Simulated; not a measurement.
## Formation energy and levels of the vacancy V_Na in NaCl (Fm-3m)

Aim: at which Fermi levels does V_Na in NaCl (Fm-3m) change its charge? The model is a cell of 54 host atoms with 1 Na taken out.

Method: place-levels on PBEsol runs: charge-transition levels and formation energies with image-charge correction and potential alignment at the atomic sites; PAW set soft_1.

**1. Starting point**

The cell holds 53 atoms: 26 Na and 27 Cl. Cell: a = 11.883 Å, b = 11.883 Å, c = 11.883 Å, α = 60.0°, β = 60.0°, γ = 60.0°. It derives from NaCl (space group Fm-3m). Nearest the centre at fractional (0.667, 0.667, 0.333): Cl28 at 2.80 Å, Cl44 at 2.80 Å, Cl32 at 2.80 Å, Cl46 at 2.80 Å, Cl34 at 2.80 Å, Cl50 at 2.80 Å, Na35 at 3.96 Å, Na39 at 3.96 Å.

As a file:

```xyz
53
Lattice="0.0000 8.4029 8.4029 8.4029 0.0000 8.4029 8.4029 8.4029 0.0000" Properties=species:S:1:pos:R:3 pbc="T T T"
Na    0.0000    0.0000    0.0000
Cl    2.8010    2.8010    2.8010
Na    2.8010    2.8010    0.0000
Cl    5.6019    5.6019    2.8010
Na    5.6019    5.6019    0.0000
Cl    8.4029    8.4029    2.8010
Na    2.8010    0.0000    2.8010
Cl    5.6019    2.8010    5.6019
Na    5.6019    2.8010    2.8010
Cl    8.4029    5.6019    5.6019
Na    8.4029    5.6019    2.8010
Cl   11.2038    8.4029    5.6019
Na    5.6019    0.0000    5.6019
Cl    8.4029    2.8010    8.4029
Na    8.4029    2.8010    5.6019
Cl   11.2038    5.6019    8.4029
Na   11.2038    5.6019    5.6019
Cl   14.0048    8.4029    8.4029
Na    0.0000    2.8010    2.8010
Cl    2.8010    5.6019    5.6019
Na    2.8010    5.6019    2.8010
Cl    5.6019    8.4029    5.6019
Na    5.6019    8.4029    2.8010
Cl    8.4029   11.2038    5.6019
Na    2.8010    2.8010    5.6019
Cl    5.6019    5.6019    8.4029
Na    5.6019    5.6019    5.6019
Cl    8.4029    8.4029    8.4029
Na    8.4029    8.4029    5.6019
Cl   11.2038   11.2038    8.4029
Na    5.6019    2.8010    8.4029
Cl    8.4029    5.6019   11.2038
Na    8.4029    5.6019    8.4029
Cl   11.2038    8.4029   11.2038
Na   11.2038    8.4029    8.4029
Cl   14.0048   11.2038   11.2038
Na    0.0000    5.6019    5.6019
Cl    2.8010    8.4029    8.4029
Na    2.8010    8.4029    5.6019
Cl    5.6019   11.2038    8.4029
Na    5.6019   11.2038    5.6019
Cl    8.4029   14.0048    8.4029
Na    2.8010    5.6019    8.4029
Cl    5.6019    8.4029   11.2038
Na    5.6019    8.4029    8.4029
Cl    8.4029   11.2038   11.2038
Na    8.4029   11.2038    8.4029
Cl   11.2038   14.0048   11.2038
Na    5.6019    5.6019   11.2038
Cl    8.4029    8.4029   14.0048
Cl   11.2038   11.2038   14.0048
Na   11.2038   11.2038   11.2038
Cl   14.0048   14.0048   14.0048
```

Screening for the image-charge correction: ε∞ = 2.56, ε0 = 6.02, from a response run on this crystal (DFPT, PBEsol) at that run's own cell.

The cell's shortest repeat is 11.9 Å.

**2. What was run first**

A transition level is the Fermi level at which two charge states cost the same, so each charge needs its own total energy, at its own relaxed structure.

Random displacements of about 0.05 Å break the site symmetry at the start, so that the relaxation can reach a distorted minimum if there is one. Forces are taken at one point at (¼, ¼, ¼). The cell holds 1 electron more than the neutral one, with a uniform background that keeps it neutral on the whole.

The sampling was tested on the host first: at the k-points planned (1x1x1 shifted 0.25 0.25 0.25) its energy lies 0.005 eV an atom from the dense-mesh value, under the bound of 0.02 eV set for this test; that bounds the host's error, not the defect's.

One state's input; the others differ in charge, spin, start and seed, and in occupations where the table says so.

File qm1.relax/input.yaml:

```yaml
crystal:
  lattice:
    - [0.0, 2.80096063, 2.80096063]
    - [2.80096063, 0.0, 2.80096063]
    - [2.80096063, 2.80096063, 0.0]
  atoms:
    - { symbol: Na, position: [0.0, 0.0, 0.0] }
    - { symbol: Cl, position: [0.5, 0.5, 0.5] }
  supercell: [3, 3, 3]
  defects: [{ vacancy: 50 }]
total_charge: -1
basis:
  ecutwfc: 420
  xc_grid: 2
hamiltonian:
  xc: pbesol
  pseudopotentials: { kind: paw, paw: { folder: soft_1 }, xc_functional: pbe }
kpoints:
  mp_grid: { grid: [1, 1, 1], shift: [0.25, 0.25, 0.25] }
scf:
  occupations: { method: fixed }
  max_iter: 60
output:
  forces: true
  charged_corrections: { epsilon: 2.56, static_epsilon: 6.02 }
relax:
  f_tol: 0.02
  max_steps: 80
  random_displacement: { amplitude: 0.05, seed: 6411 }
checkpoint:
  write: "../qm1.relax.run"
  compress: false
  write_wavefunctions: true
  write_every: 100000
```

Launch:

```
$ dft run input.yaml --threads 4 --pin off --max-ram 15073MiB --backend cpu --events-out ev --progress --plain --runs-dir out
```

Defect states can disperse in a cell of this size, so the energy is taken again at a 2×2×2 shifted mesh, on the relaxed structure.

The run of this state that the levels use, under PBEsol:

File qm1.point/input.yaml:

```yaml
crystal:
  checkpoint: "../qm1.relax.run"
  host: checkpoint
total_charge: -1
basis:
  ecutwfc: 420
  xc_grid: 2
hamiltonian:
  xc: pbesol
  pseudopotentials: { kind: paw, paw: { folder: soft_1 }, xc_functional: pbe }
kpoints:
  mp_grid: { grid: [2, 2, 2], shift: [0.5, 0.5, 0.5] }
scf:
  occupations: { method: fermi_dirac, width: 0.01 }
  max_iter: 60
output:
  forces: true
  eigenvalues: true
  charged_corrections:
    epsilon: 2.56
    static_epsilon: 6.02
    defect_position: [0.666667, 0.666667, 0.333333]
  eigenstates: { localisation: true }
  populations: true
  band_densities: [{ bands: [v1, v1] }, { bands: [c1, c1] }]
  write_density: true
  write_potential: true
  volumetric_format: npy
  elf: true
checkpoint:
  read: "../qm1.relax.run"
  write: "../qm1.point.run"
  compress: false
  write_wavefunctions: false
  write_every: 100000
```

Relaxations under PBEsol at one point at (¼, ¼, ¼); times on 4 threads of Intel Xeon Platinum 8559C (Emerald Rapids), shared host:

| charge | moment (μB) | occupations | outcome | steps | largest displacement against the far atoms (Å) | time |
| --- | --- | --- | --- | --- | --- | --- |
| −1 | 0 | fixed | converged | 4 | 0.12 | 34 s |
| 0 | 1 | fixed | converged | 4 | 0.11 | 3.2 min |
| +1 | 0 | fixed | not converged | - | - | 36 s |
| +1 | 0 | fermi-dirac | converged | 4 | 0.10 | 52 s |
| +1 | 2 | fixed | converged | 4 | 0.10 | 2.2 min |

Single points under PBEsol at a 2×2×2 shifted mesh; times on 4 threads of Intel Xeon Platinum 8559C (Emerald Rapids), shared host:

```csv
charge,moment (μB),occupations,outcome,time
−1,0,fermi-dirac,converged,58 s
0,1,fermi-dirac,converged,3 min
+1,0,fermi-dirac,converged,75 s
+1,2,fermi-dirac,converged,2.4 min
```

Distances (Å) from the ideal centre to the nearest atoms after relaxation with PBEsol:

| charge | moment (μB) | 1. | 2. | 3. | 4. | 5. | 6. |
| --- | --- | --- | --- | --- | --- | --- | --- |
| −1 | 0 | Cl 2.91 | Cl 2.91 | Cl 2.92 | Cl 2.92 | Cl 2.92 | Cl 2.93 |
| 0 | 1 | Cl 2.89 | Cl 2.90 | Cl 2.90 | Cl 2.90 | Cl 2.91 | Cl 2.91 |
| +1 | 0 | Cl 2.89 | Cl 2.90 | Cl 2.90 | Cl 2.90 | Cl 2.90 | Cl 2.90 |
| +1 | 2 | Cl 2.89 | Cl 2.90 | Cl 2.90 | Cl 2.90 | Cl 2.90 | Cl 2.91 |

**3. Levels against the band edges, PBEsol**

A charged cell interacts with its images and the background, and its potential has another zero than the host's. place-levels removes the first by a point-charge model, screened by the static dielectric constant since the ions have relaxed around the charge, and the second by comparing potentials at atoms far from the defect.

The host is a run of the defect-free crystal in the same cutoffs, grids and k-points, so that basis and sampling errors cancel in part in the differences. Its band edges come from a run of the primitive cell that searches the zone for them. Chemical potentials are energies per atom of Na (bcc), run with the same functional and cutoff.

File levels.point.yaml:

```yaml
host:
  run: host.point.run
  levels_from: { run: edges.point.run }
states: [qm1.point.run, q0_M1.point.run, qp1.point.run, qp1_M2.point.run]
geometry_from:
  qm1.point.run: qm1.relax.run
  q0_M1.point.run: q0_M1.relax.run
  qp1.point.run: qp1.relax_smeared.run
  qp1_M2.point.run: qp1_M2.relax.run
chemical_potentials:
  Na:
    energy: -1475.868459
    dataset: <sha256 of the dataset>
epsilon: 2.56
static_epsilon: 6.02
vertical:
  - { from: qm1.point.run, to: qm1.point_neutral.run }
  - { from: qp1.point.run, to: qp1.point_neutral.run }
  - { from: qp1_M2.point.run, to: qp1_M2.point_neutral.run }
```

Launch:

```
$ dft place-levels levels.point.yaml -- --threads 4 --pin off --max-ram 15073MiB
```

Numbers of over 12 decimals in the logs are rounded to 6 here.

The log of the run:

```text
[... repeated set-up lines and file paths are left out, and long positions are rounded to six places ...]
(+1/0) 0.000 eV above the valence edge (-0.187 eV without the band-filling correction), 5.013 eV under the conduction edge
(0/-1) 0.354 eV above the valence edge, 4.658 eV under the conduction edge
formation energy of charge +1: +5.034 eV with the Fermi level at the valence edge
formation energy of charge 0: +5.034 eV with the Fermi level at the valence edge
formation energy of charge -1: +5.388 eV with the Fermi level at the valence edge
vertical -1 to 0: no energy, since no alignment is typed
  the change from vertical[0].from (qm1.point.run) to vertical[0].to (qm1.point_neutral.run): by its potential at epsilon 2.56 it stands at 0.667 0.667 0.333, with an rms radius of about 5.3 Å (3.0 3.0 3.0 Å across the planes of the cell's vectors); [...]
vertical +1 to 0: no energy, since no alignment is typed
  the change from vertical[1].from (qp1.point.run) to vertical[1].to (qp1.point_neutral.run): by its potential at epsilon 2.56 it stands at 0.664 0.666 0.332, with an rms radius of about 6.8 Å (3.9 3.9 3.9 Å across the planes of the cell's vectors); [...]
vertical +1 to 0: no energy, since no alignment is typed
  the change from vertical[2].from (qp1_M2.point.run) to vertical[2].to (qp1_M2.point_neutral.run): by its potential at epsilon 2.56 it stands at 0.668 0.668 0.333, with an rms radius of about 5.9 Å (3.4 3.4 3.4 Å across the planes of the cell's vectors); [...]
  edges by pbesol of host.levels_from (edges.point.run), its mesh sampled to repeats of 35.65 Å (the valence edge +0.020 eV and the conduction edge -0.243 eV from those of the host's own run), gap 5.013 eV; the host is sampled to repeats of 23.77 Å
  the defect's cells are sampled to repeats of 23.77 Å, like sampling
  charge +1: -67107.8237 eV with its correction of -0.012 eV, at epsilon 6.02, aligned at sites: -0.3382 eV, mean over 21 atomic sites at or beyond 5.94 Å from the defect at [0.6667, 0.6667, 0.3333], with +0.000000 for the charge's moments and without [...]
  states[3] (qp1_M2.point.run): levels filled in part (TS 0.014 eV): its energy is of no whole electron's
  charge 0: +0.000 eV for its dipole among its images, +0.000 omitted
  states[1] (q0_M1.point.run): levels filled in part (TS 0.010 eV): its energy is of no whole electron's
  charge -1: -67105.3701 eV with its correction of +0.447 eV, at epsilon 6.02, aligned at sites: -0.1212 eV, mean over 21 atomic sites at or beyond 5.94 Å from the defect at [0.6667, 0.6667, 0.3333], with +0.000000 for the charge's moments and without [...]
  charge +1: states[2] (qp1.point.run) stands 0.005 eV higher, with a moment of 0.00 μB against 2.00
  states[2] (qp1.point.run): levels filled in part (TS 0.021 eV): its energy is of no whole electron's
  of states[3] (qp1_M2.point.run): it parts from the run at its places by a charge that spreads by about 3.4 Å along one vector (1.7 Å or more is wide), by its potential at epsilon 2.56, taken for that of held ions (one typed too small widens it), where the [...]
  of states[1] (q0_M1.point.run): its alignment with the host at atomic sites is doubtful: the cell is too small to show whether the defect's potential has decayed: take a larger one
  of states[0] (qm1.point.run): it parts from the run at its places by a charge that spreads by about 3 Å along one vector (1.7 Å or more is wide), by its potential at epsilon 2.56, taken for that of held ions (one typed too small widens it), where the cell [...]
  of states[2] (qp1.point.run): it parts from the run at its places by a charge that spreads by about 3.9 Å along one vector (1.7 Å or more is wide), by its potential at epsilon 2.56, taken for that of held ions (one typed too small widens it), where the cell [...]
  of vertical[0].from (qm1.point.run): it parts from the run at its places by a charge that spreads by about 3 Å along one vector (1.7 Å or more is wide), by its potential at epsilon 2.56, taken for that of held ions (one typed too small widens it), where the [...]
  vertical[0].to (qm1.point_neutral.run): levels filled in part (TS 0.009 eV): its energy is of no whole electron's
  vertical[1].from (qp1.point.run): levels filled in part (TS 0.021 eV): its energy is of no whole electron's
  of vertical[1].from (qp1.point.run): it parts from the run at its places by a charge that spreads by about 3.9 Å along one vector (1.7 Å or more is wide), by its potential at epsilon 2.56, taken for that of held ions (one typed too small widens it), where [...]
  vertical[1].to (qp1.point_neutral.run): levels filled in part (TS 0.010 eV): its energy is of no whole electron's
  vertical[2].from (qp1_M2.point.run): levels filled in part (TS 0.014 eV): its energy is of no whole electron's
  of vertical[2].from (qp1_M2.point.run): it parts from the run at its places by a charge that spreads by about 3.4 Å along one vector (1.7 Å or more is wide), by its potential at epsilon 2.56, taken for that of held ions (one typed too small widens it), [...]
  vertical[2].to (qp1_M2.point_neutral.run): levels filled in part (TS 0.010 eV): its energy is of no whole electron's
```

Wall time 0.48 s (4 threads of Intel Xeon Platinum 8559C (Emerald Rapids), shared host).

Levels between the charges placed, in eV above the valence top:

```csv
,gap (eV),(+1/0),(0/−1)
PBEsol,5.01,0.00,0.35
```

Corrections by state:

```
charge  moment (μB)  image terms and alignment (eV)  band filling (eV)  ε used  over the lowest of its charge, as the program ranks them, band filling apart (eV)
    +1          2.0                          -0.012             -0.187    6.02                                                                              0.000
     0          1.0                           0.000                  -       -                                                                              0.000
    −1          0.0                           0.447                  -    6.02                                                                              0.000
    +1          0.0                          -0.024                  -    6.02                                                                              0.005
```

The charged structures listed were also run neutral, and place-levels reads from each pair, by the potential or the spins, how wide the charge is by which they differ; that can be the carrier of either run.

| charge | rms radius (Å) | spread where it is widest against the cell (Å) | wide from (Å) | reading |
| --- | --- | --- | --- | --- |
| +1 | 5.9 | 3.43 | 1.68 | wide |
| −1 | 5.3 | 3.04 | 1.68 | wide |

The neutral runs of these pairs need not share the spin of the lowest neutral state, and very wide values only mean spread over the cell.

From the program's caveats on the states, each cut to its opening words:

- charge +1 (2 μB): it parts from the run at its places by a charge that spreads by about 3.4 Å along one vector (1.7 Å or more is wide), by its potential at epsilon 2.56, taken [...]
- charge +1 (2 μB): a band-filling correction moves a carrier to the host's band edge, which changes its energy by -0.187 eV
- charge +1 (2 μB), 0 (1 μB), −1, +1: its alignment with the host at atomic sites is doubtful: the cell is too small to show whether the defect's potential has decayed: take a larger one
- charge −1: it parts from the run at its places by a charge that spreads by about 3 Å along one vector (1.7 Å or more is wide), by its potential at epsilon 2.56, taken for [...]
- charge +1: it parts from the run at its places by a charge that spreads by about 3.9 Å along one vector (1.7 Å or more is wide), by its potential at epsilon 2.56, taken [...]

The host's formation energy from the elements is -1.854 eV per atom; it sets how far the chemical potentials can move.

Limit set by the element alone; other compounds of these elements are not counted. Chemical potentials from the elements' reference states: Cl 0.00 eV, Na -3.71 eV. Formation energy by charge state (Cl-rich; gap 5.01 eV):

```
charge  at valence top (eV)  at conduction bottom (eV)  correction included (eV)
    +1                 1.33                       6.34                     -0.20
     0                 1.33                       1.33                      0.00
    −1                 1.68                      -3.33                      0.45
```

| Fermi level (eV) | lowest formation energy (eV) |
| --- | --- |
| 0.00 | 1.33 |
| 0.46 | 1.23 |
| 0.91 | 0.77 |
| 1.37 | 0.31 |
| 1.82 | -0.14 |
| 2.28 | -0.60 |
| 2.74 | -1.06 |
| 3.19 | -1.51 |
| 3.65 | -1.97 |
| 4.10 | -2.42 |
| 4.56 | -2.88 |
| 5.01 | -3.33 |

Limit set by the element alone; other compounds of these elements are not counted. Chemical potentials from the elements' reference states: Na 0.00 eV, Cl -3.71 eV. Formation energy by charge state (Na-rich; gap 5.01 eV):

| charge | at valence top (eV) | at conduction bottom (eV) | correction included (eV) |
| --- | --- | --- | --- |
| +1 | 5.03 | 10.05 | -0.20 |
| 0 | 5.03 | 5.03 | 0.00 |
| −1 | 5.39 | 0.38 | 0.45 |

| Fermi level (eV) | lowest formation energy (eV) |
| --- | --- |
| 0.00 | 5.03 |
| 0.46 | 4.93 |
| 0.91 | 4.48 |
| 1.37 | 4.02 |
| 1.82 | 3.57 |
| 2.28 | 3.11 |
| 2.74 | 2.65 |
| 3.19 | 2.20 |
| 3.65 | 1.74 |
| 4.10 | 1.29 |
| 4.56 | 0.83 |
| 5.01 | 0.38 |

**4. What a wrong or other choice does**

A choice is tested by changing it alone.

levels.try0.yaml is levels.point.yaml with these lines changed:

```diff
-epsilon: 2.56
-static_epsilon: 6.02
+epsilon: 500.0
+static_epsilon: 500.0
```

Launch:

```
$ dft place-levels levels.try0.yaml -- --threads 4 --pin off --max-ram 15073MiB
```

The log of the run:

```text
(+1/0) 0.029 eV above the valence edge, 4.983 eV under the conduction edge
(0/-1) 0.138 eV above the valence edge, 4.874 eV under the conduction edge
formation energy of charge +1: +5.005 eV with the Fermi level at the valence edge
formation energy of charge 0: +5.034 eV with the Fermi level at the valence edge
formation energy of charge -1: +5.172 eV with the Fermi level at the valence edge
vertical -1 to 0: no energy, since no alignment is typed
vertical +1 to 0: no energy, since no alignment is typed
vertical +1 to 0: no energy, since no alignment is typed
[...]
[... the lines on each state left out ...]
```

Elapsed: 0.48 s, on 4 threads of Intel Xeon Platinum 8559C (Emerald Rapids), shared host.

The change: a very large dielectric constant, which removes the point-charge term and changes the alignment.

Levels in eV above the valence top; the changed ones are not the defect's:

```csv
,gap (eV),(+1/0),(0/−1)
changed,5.01,0.03,0.14
as set up,5.01,0.00,0.35
```

The largest shift is 0.22 eV, band-filling terms included.

**5. What came out**

- gap of the host: 5.01 eV (PBEsol)
- level (plus 1/0): 0.00 eV above the valence top (-0.19 eV above the valence top without the band-filling term)
- level (0/minus 1): 0.35 eV above the valence top
- lowest of the charges placed, just above the valence top (0.02 eV): 0
- lowest of the charges placed, just below the conduction bottom (0.02 eV): −1
- lowest formation energy at mid-gap of the charges run, Cl-rich: -0.83 eV
- lowest formation energy at mid-gap of the charges run, Na-rich: 2.88 eV

**Reading.** Of the charges placed (−1, 0 and +1), the lowest changes at 0.35 eV (0/−1) above the valence top, in a gap of 5.01 eV. (0/−1) lies nearer to a band edge than the share of the finite-size correction in it (0.45 eV), and that correction holds for a localised charge alone. Charges below −1 were not placed, so these runs say nothing of levels that involve them. States placed: +1 at 2 μB and 0 μB; 0 at 1 μB; −1 at 0 μB. Other spin states or structures, where not listed, weren't placed. The program finds carriers beyond a band edge of the host and adds a band-filling term at charge +1 (-0.19 eV); steps to such a charge show no bound level, and a defect level inside a band would be read the same way. The program doubts the alignment of potentials for at least one state, a sign that the cell is small. Limits: PBEsol makes the gap too small and tends to spread out bound carriers; where a gas molecule sets a chemical potential or the host's formation energy, its binding is uncorrected.

[Logs are printed without paths, hosts, clocks, repeated set-up lines and the standing remarks that a program may print on its own settings, such as how far it seeks lower states.]

[Hosts, paths, dates, database ids (printed as entryN), source tags and the programs' standing remarks are cut or masked in the printed files.]

[Where a table of states has a column of steps, it counts the stored structures, which are thinned; the runs took as many ionic steps or more.]

[A defect's name tells the site on which it was built; relaxed atoms can leave that site.]

[For some hosts the program warned that the k-mesh of the response run may be too coarse for force constants and the static dielectric constant; such warnings are not shown here.]
